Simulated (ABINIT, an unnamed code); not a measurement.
# LiHF2 (C2/m): G0W0 with ABINIT, start to end, part 3 of 3

Wanted: ground state, empty states, screening and self-energy for LiHF2 (C2/m).

ABINIT 10.8.3.22 (patched build); PBEsol and many-body steps on it, plane waves. Known limits of the many-body steps: not at the basis limit; coarse k mesh.

So far. Step 3 (Bands along the symmetry lines): The gap is 8.408 eV, +0.003 eV from the run before at this level. Step 4 (Empty states on the mesh, 4×4×2 mesh, 68 bands): On this mesh the gap is 8.408 eV.

**5. Screening, 4×4×2 mesh, 62 bands, screening to 176.9 eV**

The RPA dielectric matrix is built and inverted for each q.

This step: RPA screening on PBEsol, plane waves, norm-conserving pseudopotentials.

File run.abi:

```
acell 3*1.0 Angstrom
rprim 
  2.547496000000 -1.534899000000 0.000000000000
  2.547496000000 1.534899000000 0.000000000000
  -2.526944000000 -0.000000000000 4.201520000000
ntypat 3
znucl 3 1 9
natom 4
typat 1 2 3 3
xred 
  0.000000000000 0.000000000000 0.000000000000
  0.000000000000 0.000000000000 0.500000000000
  0.209803000000 0.209803000000 0.750702000000
  0.790197000000 0.790197000000 0.249298000000
pp_dirpath "pseudos"
pseudos "Li.upf, H.upf, F.upf"
ecut 36
ngkpt 4 4 2
nshiftk 1
shiftk 0 0 0
kptopt 1
chksymbreak 0
istwfk *1
occopt 1
irdwfk 1
optdriver 3
nband 62
ecuteps 6.5
inclvkb 2
awtr 1
symchi 1
indata_prefix "in"
outdata_prefix "out"
tmpdata_prefix "tmp"
```

The run is started by

```
$ abinit run.abi > log
```

Numbers of over 12 decimals in the logs are rounded to 6 here.

The program printed:

```text
.Version 10.8.3.22 of ABINIT. v10.8.2 released Aug 2026.

 Symmetries : space group C2/m (# 12); Bravais mC (1-face-center monocl.)
[... echo of the input left out ...]
== DATASET  1 ==================================================================
-   mpi_nproc: 1, omp_nthreads: -1 (-1 if OMP is not activated)

--- !DatasetInfo
iteration_state: {dtset: 1, }
dimensions: {natom: 4, nkpt: 14, mband: 62, nsppol: 1, nspinor: 1, nspden: 1, mpw: 2327, }
cutoff_energies: {ecut:  36.0, pawecutdg:  -1.0, }
electrons: {nelect:   1.80000000E+01, charge:   0.00000000E+00, occopt:   1.00000000E+00, tsmear:   1.00000000E-02, }

 SCREENING: Calculation of the susceptibility and dielectric matrices

 Based on a program developped by R.W. Godby, V. Olevano, G. Onida, and L. Reining.
 Incorporated in ABINIT by V. Olevano, G.-M. Rignanese, and M. Torrent.
.Using double precision arithmetic ; gwpc =  8

[... cell and pseudopotentials left out ...]
--------------------------------------------------------------------------------

 ==== K-mesh for the wavefunctions ====
 Number of points in the irreducible wedge :    14
[... list of points left out ...]
 Together with  4 symmetry operations and time-reversal symmetry
 yields    32 points in the full Brillouin Zone.

 ==== Q-mesh for the screening function ====
 Number of points in the irreducible wedge :    14
[... list of points left out ...]
 Together with  4 symmetry operations and time-reversal symmetry
 yields    32 points in the full Brillouin Zone.

 setmesh: FFT mesh size selected  =    20x   20x   32
          total number of points  =        12800

 vcoul_init : cutoff-mode = AUXILIARY_FUNCTION
 q-points for optical limit:   1
     1)      0.000010    0.000020    0.000030

- screening: taking advantage of time-reversal symmetry
- Maximum band index for partially occupied states nbvw = 9
- Remaining bands to be divided among processors   nbcw = 53
- Number of bands treated by each node ~53

 Number of electrons calculated from density =   18.0000; Expected =   18.0000
 average of density, n =  0.081179
 r_s =    1.4327
 omega_plasma =   27.4839 [eV]

 calculating chi0 at frequencies [eV] :
  1    0.000000E+00    0.000000E+00
  2    0.000000E+00    2.748392E+01

--------------------------------------------------------------------------------
  q-point number  1        q = ( 0.000000, 0.000000, 0.000000) [r.l.u.]
--------------------------------------------------------------------------------
[... chi0 elements left out ...]
 For q-point:  0.000010 0.000020 0.000030
  dielectric constant =   2.0532
  dielectric constant without local fields =   2.1800

  Average fulfillment of the sum rule on Im[epsilon] for q-point    1 :     54.73  [%]
[... wings left out ...]
  q-point number  2        q = ( 0.250000, 0.000000, 0.000000) [r.l.u.]
--------------------------------------------------------------------------------
[... chi0 elements left out ...]
  Average fulfillment of the sum rule on Im[epsilon] for q-point    2 :     65.92  [%]

 [... 12 further q-points ...]
```

This step gave:

```yaml
eps_infinity_with_local_fields_on_this_mesh_along_the_program_s_q_direction: 2.053
the_same_without_local_fields: 2.18
plasma_frequency: 27.48 eV
plane_waves_in_the_screening_matrix: 183
```

Local fields lower ε∞ by 6 %. On a Γ-centred mesh this coarse the value itself is usually too large, while a short band sum pulls it down.

**6. Self-energy, 4×4×2 mesh, 62 bands, screening to 176.9 eV**

The self-energy is evaluated for the states that the input lists, and the levels follow from it, in one-shot runs by the linearised quasiparticle equation.

This step: G0W0 on PBEsol, plane waves, norm-conserving pseudopotentials.

run.abi: that of step 5 with these lines changed.

```diff
@@ -25,8 +25,17 @@
 irdwfk 1
-optdriver 3
+optdriver 4
 nband 62
+gwcalctyp 0
+ecutsigx 36
+symsigma 1
+nkptgw 2
+kptgw 
+  0.0000000000 0.0000000000 0.5000000000
+  0.0000000000 0.0000000000 0.0000000000
+bdgw 
+  8 11
+  8 11
 ecuteps 6.5
-inclvkb 2
-awtr 1
-symchi 1
+irdscr 1
+ppmodel 1
 indata_prefix "in"
```

The run is started by

```
$ abinit run.abi > log
```

The program printed:

```text
.Version 10.8.3.22 of ABINIT. v10.8.2 released Aug 2026.

 Symmetries : space group C2/m (# 12); Bravais mC (1-face-center monocl.)
[... echo of the input left out ...]
== DATASET  1 ==================================================================
-   mpi_nproc: 1, omp_nthreads: -1 (-1 if OMP is not activated)

--- !DatasetInfo
iteration_state: {dtset: 1, }
dimensions: {natom: 4, nkpt: 14, mband: 62, nsppol: 1, nspinor: 1, nspden: 1, mpw: 2327, }
cutoff_energies: {ecut:  36.0, pawecutdg:  -1.0, }
electrons: {nelect:   1.80000000E+01, charge:   0.00000000E+00, occopt:   1.00000000E+00, tsmear:   1.00000000E-02, }

 SIGMA: Calculation of the GW corrections

 Based on a program developped by R.W. Godby, V. Olevano, G. Onida, and L. Reining.
 Incorporated in ABINIT by V. Olevano, G.-M. Rignanese, and M. Torrent.
.Using double precision arithmetic ; gwpc =  8

[... cell and pseudopotentials left out ...]
--------------------------------------------------------------------------------

 ==== K-mesh for the wavefunctions ====
 Number of points in the irreducible wedge :    14
[... list of points left out ...]
 Together with  4 symmetry operations and time-reversal symmetry
 yields    32 points in the full Brillouin Zone.

 ==== Q-mesh for screening function ====
 Number of points in the irreducible wedge :    14
[... list of points left out ...]
 Together with  4 symmetry operations and time-reversal symmetry
 yields    32 points in the full Brillouin Zone.

 vcoul_init : cutoff-mode = AUXILIARY_FUNCTION
 q-points for optical limit:   1
     1)      0.000010    0.000020    0.000030
 setmesh: FFT mesh size selected  =    27x   27x   45
          total number of points  =        32805

 Number of electrons calculated from density =   18.0000; Expected =   18.0000
 average of density, n =  0.081179
 r_s =    1.4327
 omega_plasma =   27.4839 [eV]

 === KS Band Gaps ===
  >>>> For spin  1
   Minimum direct gap =   8.5313 [eV], located at k-point      :   0.0000  0.0000  0.0000
   Fundamental gap    =   8.4081 [eV], Top of valence bands at :   0.0000  0.0000  0.5000
                                       Bottom of conduction at :   0.0000  0.0000  0.0000
 SIGMA fundamental parameters:
 PLASMON POLE MODEL  1
 number of plane-waves for SigmaX                 2327
 number of plane-waves for SigmaC and W            183
 number of plane-waves for wavefunctions          2327
 number of bands                                    62
 number of independent spin polarizations            1
 number of spinorial components                      1
 number of k-points in IBZ                          14
 number of q-points in IBZ                          14
 number of symmetry operations                       4
 number of k-points in BZ                           32
 number of q-points in BZ                           32
 number of frequencies for dSigma/dE                 9
 frequency step for dSigma/dE [eV]                0.25
 number of omega for Sigma on real axis              0
 max omega for Sigma on real axis  [eV]           0.00
 zcut for avoiding poles [eV]                     0.10

 EPSILON^-1 parameters (SCR file):
 dimension of the eps^-1 matrix on file            183
 dimension of the eps^-1 matrix used               183
 number of plane-waves for wavefunctions          2327
 number of bands                                    62
 number of q-points in IBZ                          14
 number of frequencies                               2
 number of real frequencies                          1
 number of imag frequencies                          1

 matrix elements of self-energy operator (all in [eV])

 Perturbative Calculation

--- !SelfEnergy_ee
iteration_state: {dtset: 1, }
kpoint     : [   0.000,    0.000,    0.500, ]
spin       : 1
KS_gap     :    9.591
QP_gap     :   13.940
Delta_QP_KS:    4.349
data: !SigmaeeData |
     Band     E0 <VxcDFT>   SigX SigC(E0)      Z dSigC/dE  Sig(E)    E-E0       E
        8  -2.711 -22.449 -30.373   4.852   0.830  -0.204 -25.000  -2.550  -5.261
        9  -2.601 -22.716 -30.636   4.876   0.830  -0.205 -25.242  -2.526  -5.127
       10   6.990 -10.436  -5.691  -2.709   0.896  -0.117  -8.613   1.823   8.813
       11   9.683 -11.936  -6.668  -2.895   0.889  -0.125  -9.827   2.109  11.792

--- !SelfEnergy_ee
iteration_state: {dtset: 1, }
kpoint     : [   0.000,    0.000,    0.000, ]
spin       : 1
KS_gap     :    8.531
QP_gap     :   12.564
Delta_QP_KS:    4.033
data: !SigmaeeData |
     Band     E0 <VxcDFT>   SigX SigC(E0)      Z dSigC/dE  Sig(E)    E-E0       E
        8  -2.809 -22.503 -30.483   4.879   0.829  -0.206 -25.075  -2.572  -5.381
        9  -2.724 -23.300 -30.563   4.489   0.835  -0.198 -25.616  -2.316  -5.040
       10   5.807 -10.780  -6.129  -2.735   0.896  -0.116  -9.063   1.717   7.525
       11  10.146  -8.563  -3.435  -3.052   0.902  -0.109  -6.691   1.872  12.018

== END DATASET(S) ==============================================================
================================================================================

 -outvars: echo values of variables after computation  --------
           etotal      0.0000000000E+00
            nband          62
             nkpt          14
          spgroup          12
 [... the other variables as echoed above ...]

 Calculation completed.
```

Numbers from this step:

```yaml
g0w0_gap_on_the_points_computed: 12.57 eV
starting_gap_on_the_mesh: 8.408 eV
k_of_the_valence_top: 0, 0, 0
k_of_the_conduction_bottom: 0, 0, 0
z_at_the_valence_top: 0.835
z_at_the_conduction_bottom: 0.896
least_direct_g0w0_gap_on_the_computed_points: 12.57 eV
```

The gap on the mesh goes from 8.41 eV to 12.57 eV, a correction of +4.16 eV.

Limits: finite bands, cutoff and mesh; coarse k mesh. v1 is the top filled band, c1 the lowest empty one. Levels before and after the correction, in eV, zero at the valence-band top of each column:

```csv
,conduction bottom,valence top
Kohn-Sham,8.41,0.00
G0W0,12.56,0.00
```

|  | level | energy (eV) |
| --- | --- | --- |
| Kohn-Sham | Γ v2 | -0.209 |
| Kohn-Sham | Γ v1 | -0.123 |
| Kohn-Sham | Γ c1 | 8.408 |
| Kohn-Sham | Γ c2 | 12.747 |
| G0W0 | Γ v2 | -0.341 |
| G0W0 | Γ v1 | 0.000 |
| G0W0 | Γ c1 | 12.565 |
| G0W0 | Γ c2 | 17.058 |

**8. Summary of results**

```yaml
pbesol_gap: 8.40 eV, indirect
g0w0_gap_on_the_mesh: 12.57 eV
gw_settings: 4×4×2 mesh, 62 bands, screening to 176.9 eV, Godby-Needs plasmon pole
known_limits: not at the basis limit; coarse k mesh
```

In words: G0W0 moves the gap on the mesh from 8.41 eV to 12.57 eV (+4.16 eV), with Z of 0.83 and 0.90 at the edges. Local fields lower the RPA ε∞ on this mesh from 2.18 to 2.05; a Γ-centred mesh this coarse tends to raise both, most where the direct gap is narrow, while a short band sum lowers them. Only 2 of the mesh's irreducible points were corrected, so a valley elsewhere could overtake. The dearest step here is «ground state». Bands and cutoff are finite, so the gap is not at the basis limit. The miss can reach some tenths of an eV and take either sign; the mesh is an error of its own. In the G0W0 run levels were corrected at 2 k points alone, so a gap called «on the mesh» is the least over those, and an edge elsewhere would be missed. The 4×4×2 mesh is coarse for this cell, which bears on the long-range parts of exchange and screening.

[Paths, hosts, dates, memory and timing lines, banners, echoed tables and standing remarks are left out of the program output.]

[Logs are printed without paths, hosts, clocks, repeated set-up lines and the standing remarks that a program may print on its own settings, such as how far it seeks lower states.]

[Runs of the session that timed out or met a known fault of the program may be left out.]

[Hosts, paths, dates, database ids (printed as entryN), source tags and the programs' standing remarks are cut or masked in the printed files.]

[G0W0 gaps are taken among the corrected bands and points alone; a level outside them can change the order at an edge.]

[Where the unnamed code stands beside ABINIT at settings called matched, ABINIT's density can come from a denser mesh and the files from another edition; pairs whose starting gaps differed by over 0.03 eV were left out, so agreement reads better than it is.]
